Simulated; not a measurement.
## ThCl4 (I4_1/amd): V_Cl-H, q = 0

How does the lattice of ThCl4 (I4_1/amd) respond to V_Cl-H at charge 0, and which states lie at the filling edge? The model is a cell of 40 host atoms with 1 Cl taken out and 1 H put in.

Calculated with an electronic-structure code; plane-wave PAW DFT, PBEsol; relaxation and single points of a defect supercell.

## Step 1: The structure

The cell holds 40 atoms: 8 Th, 31 Cl and 1 H. Cell: a = 11.295 Å, b = 11.295 Å, c = 11.947 Å, α = 58.1°, β = 58.1°, γ = 63.9°. It derives from ThCl4 (space group I4_1/amd). Nearest the centre at fractional (0.621, 0.306, 0.694): H40 at 1.03 Å, Th7 at 2.71 Å, Th4 at 2.89 Å, Cl35 at 3.13 Å, Cl23 at 3.16 Å, Cl18 at 3.46 Å, Cl29 at 3.46 Å, Cl12 at 3.61 Å.

Known beforehand: the electronic dielectric constant, (4.06, 4.06, 3.65), and the static one, (11.69, 11.69, 6.61), from a response run on this crystal (DFPT, PBEsol) at that run's own cell.

The cell's shortest repeat is 11.3 Å.

## Step 2: Geometry, PBEsol

Random displacements of about 0.03 Å break the site symmetry at the start, so that the relaxation can reach a distorted minimum if there is one. Forces are taken at one point at (¼, ¼, ¼).

The input, q0.relax/input.yaml:

```yaml
crystal:
  lattice:
    - [0.0, 8.44763865, 7.49706721]
    - [8.44763865, 0.0, 7.49706721]
    - [8.44763865, 8.44763865, 0.0]
  atoms:
    - { symbol: Th, position: [0.125, 0.625, 0.875] }
    - { symbol: Th, position: [0.375, 0.875, 0.125] }
    - { symbol: Th, position: [0.625, 0.125, 0.375] }
    - { symbol: Th, position: [0.875, 0.375, 0.625] }
    - { symbol: Th, position: [0.0, 0.0, 0.0] }
    - { symbol: Th, position: [0.25, 0.25, 0.25] }
    - { symbol: Th, position: [0.5, 0.5, 0.5] }
    - { symbol: Th, position: [0.75, 0.75, 0.75] }
    - { symbol: Cl, position: [0.12067919, 0.80618994, 0.19381006] }
    - { symbol: Cl, position: [0.37067919, 0.05618994, 0.44381006] }
    - { symbol: Cl, position: [0.62067919, 0.30618994, 0.69381006] }
    - { symbol: Cl, position: [0.87067919, 0.55618994, 0.94381006] }
    - { symbol: Cl, position: [0.24567919, 0.43118994, 0.75432081] }
    - { symbol: Cl, position: [0.49567919, 0.68118994, 0.00432081] }
    - { symbol: Cl, position: [0.74567919, 0.93118994, 0.25432081] }
    - { symbol: Cl, position: [0.99567919, 0.18118994, 0.50432081] }
    - { symbol: Cl, position: [0.12932081, 0.44381006, 0.37067919] }
    - { symbol: Cl, position: [0.37932081, 0.69381006, 0.62067919] }
    - { symbol: Cl, position: [0.62932081, 0.94381006, 0.87067919] }
    - { symbol: Cl, position: [0.87932081, 0.19381006, 0.12067919] }
    - { symbol: Cl, position: [0.00432081, 0.81881006, 0.68118994] }
    - { symbol: Cl, position: [0.25432081, 0.06881006, 0.93118994] }
    - { symbol: Cl, position: [0.50432081, 0.31881006, 0.18118994] }
    - { symbol: Cl, position: [0.75432081, 0.56881006, 0.43118994] }
    - { symbol: Cl, position: [0.06881006, 0.25432081, 0.74567919] }
    - { symbol: Cl, position: [0.31881006, 0.50432081, 0.99567919] }
    - { symbol: Cl, position: [0.56881006, 0.75432081, 0.24567919] }
    - { symbol: Cl, position: [0.81881006, 0.00432081, 0.49567919] }
    - { symbol: Cl, position: [0.19381006, 0.87932081, 0.80618994] }
    - { symbol: Cl, position: [0.44381006, 0.12932081, 0.05618994] }
    - { symbol: Cl, position: [0.69381006, 0.37932081, 0.30618994] }
    - { symbol: Cl, position: [0.94381006, 0.62932081, 0.55618994] }
    - { symbol: Cl, position: [0.05618994, 0.37067919, 0.12932081] }
    - { symbol: Cl, position: [0.30618994, 0.62067919, 0.37932081] }
    - { symbol: Cl, position: [0.55618994, 0.87067919, 0.62932081] }
    - { symbol: Cl, position: [0.80618994, 0.12067919, 0.87932081] }
    - { symbol: Cl, position: [0.18118994, 0.99567919, 0.31881006] }
    - { symbol: Cl, position: [0.43118994, 0.24567919, 0.56881006] }
    - { symbol: Cl, position: [0.68118994, 0.49567919, 0.81881006] }
    - { symbol: Cl, position: [0.93118994, 0.74567919, 0.06881006] }
  supercell: [1, 1, 1]
  defects:
    - { vacancy: 10 }
    - { interstitial: { symbol: H, position: [0.574666, 0.379656, 0.620344] } }
basis:
  ecutwfc: 420
  xc_grid: 2
hamiltonian:
  xc: pbesol
kpoints:
  mp_grid: { grid: [1, 1, 1], shift: [0.25, 0.25, 0.25] }
scf:
  occupations: { method: fixed }
  max_iter: 100
output:
  forces: true
  charged_corrections:
    epsilon: [4.06, 4.06, 3.65]
    static_epsilon: [11.69, 11.69, 6.61]
    defect_position: [0.620679, 0.30619, 0.69381]
relax:
  f_tol: 0.02
  max_steps: 80
  random_displacement: { amplitude: 0.03, seed: 152 }
checkpoint:
  write: "../q0.relax.run"
  compress: false
  write_wavefunctions: true
  write_every: 100000
```

Started as:

```
$ dft run input.yaml --threads 4 --pin off --max-ram 7536MiB --backend cpu --events-out ev --progress --plain --runs-dir out
```

Numbers of over 12 decimals in the logs are rounded to 6 here.

Output:

```text
[... repeated set-up lines and file paths are left out, and long positions are rounded to six places ...]
Engine: dft, aarch64-unknown-linux-gnu
Pseudopotentials: kind: paw
Pseudopotential: Th, paw, valence charge 12, recommended cutoff 420 eV (normal), Th.paw
Pseudopotential: Cl, paw, valence charge 7, recommended cutoff 420 eV (normal), Cl.paw
Pseudopotential: H, paw, valence charge 1, recommended cutoff 420 eV (normal), H.paw
Functional definition: PBEsol
  exchange = pbesol_x
  correlation = pbesol_c
Crystal: 40 atoms, lattice volume = 1070.020 Å³
Basis set: ecut = 420 eV, 20853 PW (Γ), exchange–correlation on 160×160×160 points (8 copies of the dense FFT grid, shifted against one another)
Bands: 197, of which v1, the nominal top of the filled ones, is band 157 counted from 1 (156 counted from 0)
Symmetry: 1 space group operations
k-points: 1
Non-local potential: Th, projectors of the file, l = 0: 3, l = 1: 2, l = 2: 2, l = 3: 3
Non-local potential: Cl, projectors of the file, l = 0: 2, l = 1: 2, l = 2: 2
Non-local potential: H, projectors of the file, l = 0: 2, l = 1: 1
PAW form: soft (Blöchl's): semilocal exchange-correlation on the pseudo side does not see the compensation charge
PAW frozen core: Th, regenerated for the run's functional, and the local potential with it (the file was generated under x = pbe(κ = 0.804, μ = 0.219515), c = pbe(β = 0.066725))
PAW frozen core: Cl, regenerated for the run's functional, and the local potential with it (the file was generated under x = pbe(κ = 0.804, μ = 0.219515), c = pbe(β = 0.066725))
PAW one-centre angular grid: Th, 590 points (default); XC on 64 Gauss nodes
PAW one-centre angular grid: Cl, 110 points (default); XC on 64 Gauss nodes
PAW one-centre angular grid: H, 110 points (default); XC on 64 Gauss nodes
Initial density: superposition of atomic densities (neutral atoms: chi_scale 0, normalization atom), corrected by the library's trained network
Initial wavefunctions: pseudopotential atomic-orbital guess
Functional: x = pbesol(κ = 0.804, μ = 0.123457), c = pbesol(β = 0.046)
SCF iter   1: F=—  HF=-137432.086792 eV  |F-HF|=—  |Δ(HF+E_count)|=         —  Δρ=6.10e-3  dr2=5.15e-1  ethr=1.77e-3  ⟨swp⟩=4.0  Hψ=625  notcnv=0  defer=32
preconditioner: auto → Resta (q_TF=auto, 2.224 Å⁻¹)  ε∞=4.6  [insulator: Δε(μ)=3.027 eV  Ē_g=10.308 eV  n_scr=188 (ndim 8)  ℏωp=19.6 eV  f_vac=0.070  ε∞_Penn≈4.6]
SCF iter   2: F=—  HF=-137431.992739 eV  |F-HF|=—  |Δ(HF+E_count)|=   9.41e-2  Δρ=2.55e-3  dr2=5.45e-2  ethr=1.64e-4  ⟨swp⟩=3.0  Hψ=313  notcnv=0  defer=36
SCF iter   3: F=—  HF=-137432.002313 eV  |F-HF|=—  |Δ(HF+E_count)|=   9.57e-3  Δρ=9.73e-4  dr2=8.20e-3  ethr=1.74e-5  ⟨swp⟩=3.0  Hψ=303  notcnv=0  defer=38
SCF iter   4: F=—  HF=-137432.006946 eV  |F-HF|=—  |Δ(HF+E_count)|=   4.63e-3  Δρ=1.60e-4  dr2=4.70e-4  ethr=2.61e-6  ⟨swp⟩=3.0  Hψ=328  notcnv=0  defer=38
SCF iter   5: F=—  HF=-137432.007249 eV  |F-HF|=—  |Δ(HF+E_count)|=   3.03e-4  Δρ=6.08e-5  dr2=8.67e-5  ethr=1.50e-7  ⟨swp⟩=3.0  Hψ=321  notcnv=0  defer=38
SCF iter   6: F=—  HF=-137432.007289 eV  |F-HF|=—  |Δ(HF+E_count)|=   4.04e-5  Δρ=2.12e-5  dr2=1.05e-5  ethr=2.76e-8  ⟨swp⟩=3.0  Hψ=321  notcnv=0  defer=38
SCF iter   7: F=-137432.007298 eV  HF=-137432.007297 eV  |F-HF|=6.67e-7  |Δ(HF+E_count)|=   8.35e-6  Δρ=7.11e-6  dr2=1.18e-6  ethr=3.18e-9  ⟨swp⟩=5.0  Hψ=673  notcnv=0
SCF 1 converged in 7 iterations: F = -137432.007298 eV  dr2 = 1.18e-6
  greatest PAW one-centre occupation: 0.980 electrons in one spin orbital (limit 2), on the Th atom at site 2 (counted from 0), in its partial waves of l = 0
relax step   1: F+E_penalty+E_count = -137432.00729810 eV  Δ(F+E_penalty+E_count) = +0.000e0 eV  max|allowed force component| = 5.280e0 eV/Å  Δτ_max = 0.0000 Å  (7 SCF iters, dr2 threshold 1.00e-5 eV, accepted)
[... the SCF cycles and remarks between the steps are left out from here to the last step ...]
relax step   2: F+E_penalty+E_count = -137432.93283457 eV  Δ(F+E_penalty+E_count) = -9.255e-1 eV  max|allowed force component| = 1.043e0 eV/Å  Δτ_max = 0.1948 Å  (6 SCF iters, dr2 threshold 1.00e-4 eV, accepted)
relax step   3: F+E_penalty+E_count = -137433.16575599 eV  Δ(F+E_penalty+E_count) = -2.329e-1 eV  max|allowed force component| = 4.378e-1 eV/Å  Δτ_max = 0.1947 Å  (5 SCF iters, dr2 threshold 6.80e-5 eV, accepted)
relax step   4: F+E_penalty+E_count = -137433.27639360 eV  Δ(F+E_penalty+E_count) = -1.106e-1 eV  max|allowed force component| = 3.120e-1 eV/Å  Δτ_max = 0.1949 Å  (6 SCF iters, dr2 threshold 1.20e-5 eV, accepted)
relax step   5: F+E_penalty+E_count = -137433.38248576 eV  Δ(F+E_penalty+E_count) = -1.061e-1 eV  max|allowed force component| = 2.327e-1 eV/Å  Δτ_max = 0.1952 Å  (6 SCF iters, dr2 threshold 1.71e-5 eV, accepted)
relax step   6: F+E_penalty+E_count = -137433.45674615 eV  Δ(F+E_penalty+E_count) = -7.426e-2 eV  max|allowed force component| = 1.401e-1 eV/Å  Δτ_max = 0.1866 Å  (6 SCF iters, dr2 threshold 2.75e-5 eV, accepted)
relax step   7: F+E_penalty+E_count = -137433.45350356 eV  Δ(F+E_penalty+E_count) = +3.243e-3 eV  max|allowed force component| = 3.546e-1 eV/Å  Δτ_max = 0.0814 Å  (6 SCF iters, dr2 threshold 7.11e-6 eV, rejected (line search))
relax step   8: F+E_penalty+E_count = -137433.46594528 eV  Δ(F+E_penalty+E_count) = -9.199e-3 eV  max|allowed force component| = 7.508e-2 eV/Å  Δτ_max = 0.0407 Å  (7 SCF iters, accepted)
relax step   9: F+E_penalty+E_count = -137433.47064723 eV  Δ(F+E_penalty+E_count) = -4.702e-3 eV  max|allowed force component| = 9.221e-3 eV/Å  Δτ_max = 0.0567 Å  (6 SCF iters, dr2 threshold 1.62e-6 eV, accepted)
relax step  10: F+E_penalty+E_count = -137433.47064727 eV  Δ(F+E_penalty+E_count) = -3.880e-8 eV  max|allowed force component| = 9.279e-3 eV/Å  Δτ_max = 0.0000 Å  (2 SCF iters, accepted)
SCF iter   1: F=—  HF=-137433.470057 eV  |F-HF|=—  |Δ(HF+E_count)|=         —  Δρ=5.15e-4  dr2=2.38e-3  ethr=9.70e-6  ⟨swp⟩=9.0  Hψ=431  notcnv=0  defer=38
SCF iter   2: F=—  HF=-137433.469810 eV  |F-HF|=—  |Δ(HF+E_count)|=   2.47e-4  Δρ=2.63e-4  dr2=5.53e-4  ethr=7.58e-7  ⟨swp⟩=4.0  Hψ=264  notcnv=0  defer=38
SCF iter   3: F=—  HF=-137433.469828 eV  |F-HF|=—  |Δ(HF+E_count)|=   1.72e-5  Δρ=5.82e-5  dr2=3.79e-5  ethr=1.76e-7  ⟨swp⟩=3.0  Hψ=330  notcnv=0  defer=38
SCF iter   4: F=—  HF=-137433.471073 eV  |F-HF|=—  |Δ(HF+E_count)|=   1.25e-3  Δρ=1.27e-5  dr2=2.73e-6  ethr=1.21e-8  ⟨swp⟩=3.0  Hψ=392  notcnv=0  defer=38
SCF iter   5: F=—  HF=-137433.471074 eV  |F-HF|=—  |Δ(HF+E_count)|=   1.35e-6  Δρ=4.70e-6  dr2=4.53e-7  ethr=8.69e-10  ⟨swp⟩=2.0  Hψ=275  notcnv=0  defer=38
SCF iter   6: F=-137433.471074 eV  HF=-137433.471074 eV  |F-HF|=4.00e-8  |Δ(HF+E_count)|=   3.22e-7  Δρ=1.23e-6  dr2=3.30e-8  ethr=3.18e-11  ⟨swp⟩=5.0  Hψ=672  notcnv=0
SCF 11 converged in 6 iterations: F = -137433.471074 eV  dr2 = 3.30e-8
relax step  11: F+E_penalty+E_count = -137433.47107440 eV  Δ(F+E_penalty+E_count) = -4.271e-4 eV  max|allowed force component| = 1.510e-2 eV/Å  Δτ_max = 0.0304 Å  (6 SCF iters, accepted)
NSCF: frozen V_eff on 1 k-points
the band table was solved once a step of the walk had ended and its energy, with any forces and stress, was formed, with the checks that follow a solve (973 applications of the Hamiltonian). They found nothing against the state; [...]
SCF converged after 6 iterations
Free energy (F): -137433.471074 eV
Harris-Foulkes:  -137433.471074 eV  (|F-HF|=4.00e-8)
Internal energy: -137433.471074 eV  (E = F + TS)
E sigma→0 (E₀):  -137433.471074 eV
Fermi energy:    4.244376 eV
--- Per-component energies (eV) ---
  E_band       = -1276.710696
  E_kinetic    = 6803.497499
  E_local      = -12607.134209  (includes V_loc(G=0)·N_el)
  E_nonlocal   = 2173.197086
  E_hartree    = 3921.744970
  E_xc         = -6382.560557
  E_vxc        = -5195.740871  (∫ρ·V_xc dr)
  E_paw        = -114883.052383  (= ΣΔE_a)
  E_vpaw       = -294.018877  (= ΣTr[D̂ρ^β])
  E_aug_tail   = 0.001779  (compensation charges beyond the density's cutoff)
  E_ewald      = -16462.695285
  E_core_change = 3.530024  (= ΣΔE_core)
  E_smearing   = -0.000000  (= −TS)
  E_closure    = 0.000000  (closes the sum)
  Σ components = -137433.471074   (vs F -137433.471074, Δ=0.00e0)
--- Forces (eV/Å), atoms counted from 1 ---
  atom   1  Th    -0.00209041     0.00200703    -0.00121412
  atom   2  Th     0.00111247    -0.00324532    -0.00434219
  atom   3  Th    -0.00054700     0.00280443    -0.00096033
  atom   4  Th     0.00111582     0.01509771     0.00502339
  atom   5  Th    -0.00028216     0.00186239     0.00166956
  atom   6  Th     0.00124242    -0.00237855    -0.00153156
  atom   7  Th     0.00137722    -0.01031094    -0.00919715
  atom   8  Th    -0.00109011    -0.00090941    -0.00098210
  atom   9  Cl    -0.00012359     0.00191301     0.00361701
  atom  10  Cl     0.00029062     0.00104919     0.00353632
  atom  11  Cl     0.00090040     0.00097226     0.00384111
  atom  12  Cl     0.00001729     0.00050819     0.00942468
  atom  13  Cl    -0.00424216     0.00261987     0.00433860
  atom  14  Cl     0.00098108    -0.00042473    -0.00044497
  atom  15  Cl    -0.00122599     0.00246477     0.00033797
  atom  16  Cl     0.00051474     0.00192390    -0.00098353
  atom  17  Cl    -0.00363007     0.00306400    -0.00627663
  atom  18  Cl     0.00051145     0.00201634    -0.00125491
  atom  19  Cl     0.00250972    -0.00002798    -0.00085626
  atom  20  Cl     0.00283617    -0.00460589    -0.00550446
  atom  21  Cl     0.00016469    -0.00152370    -0.00257610
  atom  22  Cl    -0.00131271    -0.00299569    -0.00370997
  atom  23  Cl    -0.00071452    -0.00909955    -0.00480029
  atom  24  Cl     0.00050490    -0.00257910     0.00405899
  atom  25  Cl    -0.00139890    -0.00153293     0.00148417
  atom  26  Cl    -0.00037412     0.00210428     0.00205244
  atom  27  Cl     0.00130201    -0.00157004     0.00115913
  atom  28  Cl    -0.00101653    -0.00048238     0.00071178
  atom  29  Cl    -0.00052106     0.00203226    -0.00086062
  atom  30  Cl     0.00449515     0.00185082    -0.00437313
  atom  31  Cl    -0.00000992     0.00178964    -0.00029371
  atom  32  Cl    -0.00060068     0.00025390     0.00085479
  atom  33  Cl    -0.00052025    -0.00117850     0.00070208
  atom  34  Cl     0.00028478    -0.00068857     0.00154628
  atom  35  Cl     0.00020271    -0.00121428     0.00020594
  atom  36  Cl     0.00282178     0.00139675     0.00329818
  atom  37  Cl    -0.00093268    -0.00058597     0.00661387
  atom  38  Cl     0.00131123     0.00421852    -0.00050594
  atom  39  Cl    -0.00171524    -0.00046015    -0.00130292
  atom  40  H     -0.00214204    -0.00619607    -0.00248188
  max |Σ_I F_I| component: 6.05e-5 eV/Å
--- Band table (eV) ---
  k-point 0: bands = ["-34.0429", "-34.0060", "-34.0037", "-33.9904", [... 189 left out ...] "8.1602", "8.1715", "8.1836", "8.1953"]
--- Relaxed structure (11 steps of the walk, 10 accepted, 0 SCFs on fresh bases) ---
  F+E_penalty+E_count = -137433.47107440 eV   max|allowed force component| = 1.510e-2 eV/Å
  atoms:
    - { symbol: Th, position: [0.124535, 0.625679, 0.872893] }
    - { symbol: Th, position: [0.370326, 0.872538, 0.128305] }
    - { symbol: Th, position: [0.622329, 0.127763, 0.375193] }
    - { symbol: Th, position: [0.866092, 0.377387, 0.623457] }
    - { symbol: Th, position: [-0.007488, 0.001893, -0.001227] }
    - { symbol: Th, position: [0.246068, 0.251533, 0.250199] }
    - { symbol: Th, position: [0.513395, 0.496753, 0.503973] }
    - { symbol: Th, position: [0.746968, 0.750515, 0.749320] }
    - { symbol: Cl, position: [0.115482, 0.805874, 0.194918] }
    - { symbol: Cl, position: [0.358291, 0.069925, 0.453468] }
    - { symbol: Cl, position: [0.881876, 0.546591, 0.930082] }
    - { symbol: Cl, position: [0.272909, 0.415219, 0.768313] }
    - { symbol: Cl, position: [0.501118, 0.673791, 0.011548] }
    - { symbol: Cl, position: [0.736309, 0.937771, 0.250427] }
    - { symbol: Cl, position: [0.980857, 0.190896, 0.496066] }
    - { symbol: Cl, position: [0.127301, 0.441871, 0.373559] }
    - { symbol: Cl, position: [0.373139, 0.702871, 0.612897] }
    - { symbol: Cl, position: [0.618404, 0.950864, 0.864302] }
    - { symbol: Cl, position: [0.878613, 0.191567, 0.122757] }
    - { symbol: Cl, position: [-0.005072, 0.825649, 0.687284] }
    - { symbol: Cl, position: [0.247215, 0.065702, 0.934546] }
    - { symbol: Cl, position: [0.506830, 0.314080, 0.175609] }
    - { symbol: Cl, position: [0.756644, 0.578886, 0.422817] }
    - { symbol: Cl, position: [0.061599, 0.254113, 0.747758] }
    - { symbol: Cl, position: [0.308569, 0.512688, 1.003065] }
    - { symbol: Cl, position: [0.567740, 0.757205, 0.242743] }
    - { symbol: Cl, position: [0.822986, -0.001816, 0.488732] }
    - { symbol: Cl, position: [0.191633, 0.878636, 0.808433] }
    - { symbol: Cl, position: [0.433274, 0.136227, 0.050303] }
    - { symbol: Cl, position: [0.689501, 0.386624, 0.298998] }
    - { symbol: Cl, position: [0.941316, 0.628052, 0.558368] }
    - { symbol: Cl, position: [0.052823, 0.373131, 0.128530] }
    - { symbol: Cl, position: [0.312064, 0.613533, 0.387526] }
    - { symbol: Cl, position: [0.553879, 0.871886, 0.627501] }
    - { symbol: Cl, position: [0.795453, 0.127304, 0.872400] }
    - { symbol: Cl, position: [0.185566, 0.989471, 0.326849] }
    - { symbol: Cl, position: [0.453169, 0.234244, 0.583946] }
    - { symbol: Cl, position: [0.667261, 0.504210, 0.810400] }
    - { symbol: Cl, position: [0.924781, 0.749253, 0.063958] }
    - { symbol: H, position: [0.653956, 0.359398, 0.641246] }
```

It took 81 s on 4 threads of Arm Neoverse V1, shared host; peak memory 1.5 GiB.

Relaxation path:

| step | energy less that of the first step (eV) | largest force component (eV/Å) |
| --- | --- | --- |
| 1 | 0.0000 | 5.2801 |
| 2 | -0.9255 | 1.0430 |
| 3 | -1.1585 | 0.4378 |
| 4 | -1.2691 | 0.3120 |
| 5 | -1.3752 | 0.2327 |
| 6 | -1.4494 | 0.1401 |
| 7 | -1.4462 | 0.3546 |
| 8 | -1.4586 | 0.0751 |
| 9 | -1.4633 | 0.0092 |
| 10 | -1.4633 | 0.0093 |
| 11 | -1.4638 | 0.0151 |

Relaxation step 7 was tried and not accepted.

The atoms that moved most (Å, from the sites as typed, ahead of the random displacement, the mean shift of all atoms taken out):

| atom | dx | dy | dz | length |
| --- | --- | --- | --- | --- |
| H40 | -0.001 | 0.845 | 0.441 | 0.953 |
| Cl12 | -0.023 | 0.346 | 0.083 | 0.357 |
| Cl37 | 0.025 | 0.312 | 0.077 | 0.322 |
| Cl11 | -0.204 | -0.023 | 0.010 | 0.205 |
| Cl15 | 0.006 | -0.197 | -0.040 | 0.201 |
| Cl38 | -0.006 | -0.191 | -0.042 | 0.195 |
| Cl10 | 0.191 | -0.025 | 0.008 | 0.193 |
| Th7 | 0.000 | 0.145 | 0.074 | 0.163 |

The relaxed structure:

```xyz
40
Lattice="0.0000 8.4476 7.4971 8.4476 0.0000 7.4971 8.4476 8.4476 0.0000" Properties=species:S:1:pos:R:3 pbc="T T T"
Th   12.6594    8.4259    5.6244
Th    8.4548    4.2123    9.3178
Th    4.2488    8.4267    5.6235
Th    8.4548   12.5832    9.3224
Th    0.0056   -0.0736   -0.0419
Th    4.2385    4.1923    3.7305
Th    8.4538    8.5944    7.5731
Th   12.6701   12.6401   11.2267
Cl    8.4543    2.6221    6.9075
Cl    4.4214    6.8574    3.2104
Cl   12.4744   15.3068   10.7093
Cl    9.9980    8.7959    5.1589
Cl    5.7895    4.3308    8.8084
Cl   10.0375    8.3356   12.5507
Cl    5.8032   12.4765    8.7847
Cl    6.8885    4.2311    4.2671
Cl   11.1151    8.3297    8.0669
Cl   15.3339   12.5254   11.7649
Cl    2.6553    8.4592    8.0232
Cl   12.7807    5.7631    6.1519
Cl    8.4497    9.9831    2.3460
Cl    4.1367    5.7650    6.1544
Cl    8.4620    9.9637   10.0126
Cl    8.4634    6.8372    2.3669
Cl   12.8045   11.0802    6.1570
Cl    8.4472    6.8467    9.9332
Cl    4.1133   11.0809    6.1564
Cl   14.2517    8.4482    8.0239
Cl    1.5757    4.0851    4.2696
Cl    5.7919    8.3505    8.0678
Cl   10.0224   12.6688   11.7657
Cl    4.2379    1.5320    3.1934
Cl    8.4566    5.9099    6.9393
Cl   12.6663    9.9799   10.6890
Cl    8.4451   14.0894    6.9180
Cl   11.1198    4.3287    8.8093
Cl    6.9118    8.7612    5.1536
Cl   11.1053   12.4827    8.7826
Cl    6.8697    8.3525   12.5503
H     8.4531   10.9414    7.5972
```

The largest force component ends at 0.0151 eV/Å, within the tolerance of 0.02 eV/Å. The energy fell by 1.46 eV, counted from the randomly displaced start.

The atoms nearest to the centre after the run:

| atom | distance (Å) |
| --- | --- |
| H40 | 0.669 |
| Th7 | 2.586 |
| Th4 | 2.797 |
| Cl35 | 2.985 |
| Cl23 | 3.269 |
| Cl12 | 3.307 |
| Cl37 | 3.327 |
| Cl18 | 3.412 |
| Cl29 | 3.421 |

Neighbours of the added atoms: H40: Th7 2.35, Th4 2.38, Cl23 2.61 Å.

[end of part 1 of 2]

[Logs are printed without paths, hosts, clocks, repeated set-up lines and the standing remarks that a program may print on its own settings, such as how far it seeks lower states.]

[Hosts, paths, dates, database ids (printed as entryN), source tags and the programs' standing remarks are cut or masked in the printed files.]

[A defect's name tells the site on which it was built; relaxed atoms can leave that site.]

[For some hosts the program warned that the k-mesh of the response run may be too coarse for force constants and the static dielectric constant; such warnings are not shown here.]
